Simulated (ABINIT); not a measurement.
Cs2KYF6 (Fm-3m), treated twice.

It takes space group Fm-3m (No. 225, cubic). Conventional cell: a = 9.445 Å, b = 9.445 Å, c = 9.445 Å, α = 90.00°, β = 90.00°, γ = 90.00°. K has 6 F at 2.60 Å nearest. Nearest to Cs lie 12 F at 3.35 Å. Nearest to Y lie 6 F at 2.13 Å. Nearest to F lie 1 Y at 2.13 Å and 1 K at 2.60 Å and 4 Cs at 3.35 Å. Farther neighbours and most contacts between anions are not listed.

```xyz
10
Lattice="0.0000 4.7225 4.7225 4.7225 0.0000 4.7225 4.7225 4.7225 0.0000" Properties=species:S:1:pos:R:3 pbc="T T T"
K     4.7225    4.7225    4.7225
Cs    2.3612    2.3612    2.3612
Cs    7.0837    7.0837    7.0837
Y     0.0000    0.0000    0.0000
F     2.1251    4.7225    4.7225
F     4.7225    2.1251    4.7225
F     7.3199    4.7225    4.7225
F     4.7225    7.3199    4.7225
F     4.7225    4.7225    2.1251
F     4.7225    4.7225    7.3199
```

The cell and positions come from the Crystallography Open Database and are kept as given unless a step says otherwise. Spin-orbit coupling is left out unless a run names it.

The first (ABINIT, G0W0 on PBEsol, norm-conserving files, 2×2×2 mesh, 235 bands, screening to 130.6 eV, Godby-Needs plasmon pole) moved the gap on the mesh from 6.59 eV to 9.65 eV.

Question: What gap does the second give (ABINIT, evGW0 on PBEsol, norm-conserving files, 2×2×2 mesh, 235 bands, screening to 130.6 eV, Godby-Needs plasmon pole, carried to self-consistency)?

10.14 eV, that is +0.49 eV from the first. Updating the levels in G widens the gap a little.

The 2×2×2 mesh is coarse for this cell, which bears on the long-range parts of exchange and screening.

The many-body steps are scalar-relativistic: spin-orbit coupling is not in them.

Measured cost of this study's runs, whether or not they are used above (ABINIT, PBEsol, Cs2KYF6, 10 atoms, cutoff 36 Ha), on shared hosts:

| run | k-mesh | bands | screening cutoff | frequencies | hardware | runs | wall time |
| --- | --- | --- | --- | --- | --- | --- | --- |
| SCF | 4×4×4 | – | – | – | 4 MPI ranks of Arm Neoverse V1 | 1 | 2 min |
| states at fixed density | 2×2×2 | 257 | – | – | 3 MPI ranks of Arm Neoverse V1 | 1 | 5 min |
| screening | 2×2×2 | 235 | 4.8 Ha | plasmon pole | 4 MPI ranks of Arm Neoverse V1 | 1 | 4 min |
| G0W0 self-energy | 2×2×2 | 235 | 4.8 Ha | plasmon pole | 4 MPI ranks of Arm Neoverse V1 | 1 | 36 s |
| evGW0 self-energy, one cycle | 2×2×2 | 235 | 4.8 Ha | plasmon pole | 4 MPI ranks of Arm Neoverse V1 | 3 | 13 min each |

Each time is that of one step. Some steps read the files of earlier runs, which need not all be listed here.

[Paths, hosts, dates, memory and timing lines, banners, echoed tables and standing remarks are left out of the program output.]

[Logs are printed without paths, hosts, clocks, repeated set-up lines and the standing remarks that a program may print on its own settings, such as how far it seeks lower states.]

[Runs of the session that timed out or met a known fault of the program may be left out.]

[Hosts, paths, dates, database ids (printed as entryN), source tags and the programs' standing remarks are cut or masked in the printed files.]

[G0W0 gaps are taken among the corrected bands and points alone; a level outside them can change the order at an edge.]

[Where the unnamed code stands beside ABINIT at settings called matched, ABINIT's density can come from a denser mesh and the files from another edition; pairs whose starting gaps differed by over 0.03 eV were left out, so agreement reads better than it is.]
